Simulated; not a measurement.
# Lattice dynamics of CeAl (Pm-3m), part 3 of 3

Wanted: phonon frequencies of CeAl (Pm-3m) and what follows from them.

DFT PBEsol, scalar-relativistic, plane waves, PAW.

So far. Step 7 (Tight relaxation): The forces vanish by symmetry and the pressure is 0.000 GPa, within the tolerances set. The cell now holds 23.80 Å³/atom. Step 8 (Zone-centre response): Before it was imposed, the acoustic sum rule was missed by 1.5e-5 eV/Å². Small misses are needed for a sound result but don't prove that mesh and cutoff are converged. The lowest optical mode is real, 223 cm⁻¹. The relaxed cell has a = 3.624 Å (conventional setting).

In doubt: a part-filled 4f shell, where there is one, can sit in one of many states (steps 2, 3, 4, 6, 7, 8, 9), so energies may not be the lowest and differences between runs may mislead; derivatives with an open 4f shell can jump between states (steps 2, 3, 4, 6, 7, 8, 9), which bears on forces and vibrations; warnings of the run leave room for a lower electronic state (step 3), so energies may not be the lowest and differences between runs may mislead.

## Step 9: Response at finite wavevector (continued)

Interpolated from a 4×4×4 q mesh. Phonon branches along the path, in cm⁻¹:

```
    point  branch 1  branch 2  branch 3  branch 4  branch 5  branch 6
        Γ         0         0         0       223       223       223
  halfway        62        62        67       220       220       225
        X        85        85       111       216       216       223
  halfway        48        68        71       222       235       237
        M       -44       -44        60       228       250       250
  halfway       -32        66        94       220       222       236
        Γ         0         0         0       223       223       223
  halfway        65        65        67       229       229       233
        R       122       122       122       232       232       232
  halfway         5        77       103       220       238       244
        X        85        85       111       216       216       223
jump to R       122       122       122       232       232       232
  halfway        77        77        96       230       243       243
        M       -44       -44        60       228       250       250
```

The phonon branches as a text plot (rows in cm⁻¹):

```
    244 |           *********            ****    *****      *****
    232 |         **  *** ******     **************  ***  *******
    219 |*************   ***************           *******
    207 |
    195 |
    183 |
    170 |
    158 |
    146 |
    133 |
    121 |                                    ******       *
    109 |      ***                          **   * **   ** **
     97 |     *   *          *             *     **  ***    **
     84 |    * *****       ** *      *** ** *      *  ****
     72 |   ***   ***     ***  *        *         * **       ***
     60 |   *      * ******  **     *   ****           *        *
     48 |           *          **      *           *  *
     35 |  *        *    *      *  * **                       *
     23 | *          *           *  *
     11 |*                         *                **
     -1 |                        **
    -14 |            *         **
    -26 |             * *    **                                *
    -38 |             *******                                   *
         Γ      X      M          Γ            R        X|R     M
```

Tetrahedra on a 20×20×20 mesh, mean over bins of 5 cm-1. Interpolated from a 4×4×4 q mesh. The phonon density of states by wavenumber; read off at these points:

```
wavenumber (cm⁻¹)  phonon density of states (1/cm⁻¹/cell)
              -42                                 0.00158
              -28                                 0.00593
              -12                                 0.00513
               -2                                 0.00658
               12                                 0.00934
               28                                  0.0172
               42                                  0.0173
               58                                  0.0242
               68                                  0.0468
               82                                  0.0450
               88                                  0.0522
               98                                  0.0226
              112                                 0.00726
              128                                       0
              142                                       0
              152                                       0
              168                                       0
              182                                       0
              198                                       0
              212                                       0
              222                                   0.153
              238                                  0.0870
              242                                   0.088
              252                                  4.0e-5
```

The partial phonon density of states has structure finer than the step of the table below, so its rows give means over 20 cm⁻¹, whole bins alone (the curve runs from -54.3 to 267 cm⁻¹). Peaks (cm⁻¹: height): Al 220.8: 0.139; Ce -13.9: 0.00729, 52.9: 0.0233, 65.0: 0.0532, 89.3: 0.0488, 241.0: 0.0128.

Phonopy on the run's constants, 15x15x15 mesh, Gaussian sigma 2.3 cm-1. Interpolated from a 4×4×4 q mesh. Partial phonon density of states against wavenumber; means over each step; values in 1/cm⁻¹/cell:

```
wavenumber (cm⁻¹)       Al       Ce
              -40   8.9e-4  0.00327
              -20  0.00108  0.00496
                0   5.3e-4  0.00281
               20  0.00236   0.0126
               40  0.00231   0.0147
               60  0.00293   0.0302
               80  0.00243   0.0417
              100   8.6e-4   0.0228
              120   6.1e-5  0.00354
              140        0        0
              160        0        0
              180        0        0
              200   1.3e-5        0
              220   0.0760  0.00356
              240   0.0595  0.00961
```

Second derivatives of the energy by pair, one row for each kind of neighbour of each atom listed. Each entry sums the pair over the periodic images of the supercell that the q mesh stands for, and in a polar crystal it holds the long-range dipole part too. Force constants by pair, by row:

```
atom  neighbour  distance (Å)  third of the trace (eV/Å²)  along the pair's line (eV/Å²)
 Ce1     itself             0                       4.893                              –
 Ce1         Al         3.139                     -0.5344                         -2.005
 Ce1         Ce         3.624                     -0.2773                        -0.9379
 Ce1         Ce         5.125                      0.0793                         0.2705
 Ce1         Al          6.01                      0.0105                         0.0562
 Ce1         Ce         6.277                     -0.0317                         -0.119
 Ce1         Ce         7.249                      0.0886                          0.217
 Al2     itself             0                       4.803                              –
 Al2         Ce         3.139                     -0.5344                         -2.005
 Al2         Al         3.624                     -0.0806                        -0.0725
 Al2         Al         5.125                     -0.0045                        -0.0627
 Al2         Ce          6.01                      0.0105                         0.0562
 Al2         Al         6.277                     -0.0141                        -0.0228
 Al2         Al         7.249                     -0.0032                        -0.0169
```

Symmetry leaves 10 wavevectors to solve. The lowest mode among them, the acoustic zeros apart, lies at q = (0, -0.5, -0.5) and is imaginary, 44.4i cm⁻¹, so the energy falls along it.

## Step 10: Summary of results

| Property | Result |
| --- | --- |
| space group after relaxation (within 0.01 Å) | Pm-3m |
| volume per atom | 23.8 Å³ |
| electronic character | no gap on this mesh |
| highest optical mode at the zone centre (no LO-TO term) | 223 cm⁻¹ |
| lowest optical zone-centre mode | 223 cm⁻¹ |
| lowest mode on the q mesh (acoustic modes at Γ apart) | -44.4 cm⁻¹ |
| highest frequency on the path or at a solved wavevector | 250 cm⁻¹ |
| imaginary modes on the 4×4×4 q mesh | yes |
| net magnetic moment of the cell as run | 0.751 μB |

Modes are clearly imaginary (beyond 10i cm⁻¹) at 2 of the 10 irreducible wavevectors, most at q = (0, -0.5, -0.5) (44.4i cm⁻¹), so this structure is not a minimum of the energy. The optical modes at Γ form one degenerate level at 223 cm⁻¹. The highest mode in this list at Γ, 222.8 cm⁻¹, is mostly motion of Al (84 % of the kinetic energy). The magnetic state is the one that the run reached from its starting moments; a lower one was not ruled out. With no gap, or one that is small against the smearing, the frequencies hang on the k mesh and the smearing, most of all near Kohn anomalies. The 4f shell is treated without a U, so valence and screening may be off. Spin-orbit coupling is left out, which can matter for the heavy elements here. These are harmonic frequencies at zero temperature: anharmonic shifts, linewidths and thermal expansion are left out.

Measured cost of this study's runs, whether or not they are used above (PBEsol, spin-polarised, CeAl, cutoff 420 eV), all on 8 threads of Intel Xeon Platinum 8488C (Sapphire Rapids), shared host:

| run | atoms | k-mesh | q-mesh | runs | wall time |
| --- | --- | --- | --- | --- | --- |
| SCF | 2 | 8×8×8 | – | 1 | 1.3 s |
| SCF | 4 | 8×8×8 | – | 1 | 2.6 s |
| SCF | 4 | 8×8×4 | – | 1 | 3.3 s |
| cell relaxation | 2 | 12×12×12 | – | 2 | 5.8 to 6.2 s each |
| DFPT phonons | 2 | 12×12×12 | – | 1 | 12 s |
| DFPT phonons | 2 | 12×12×12 | 4×4×4 | 1 | 4 min |

[Logs are printed without paths, hosts, clocks, repeated set-up lines and the standing remarks that a program may print on its own settings, such as how far it seeks lower states.]

[Hosts, paths, dates, database ids (printed as entryN), source tags and the programs' standing remarks are cut or masked in the printed files.]
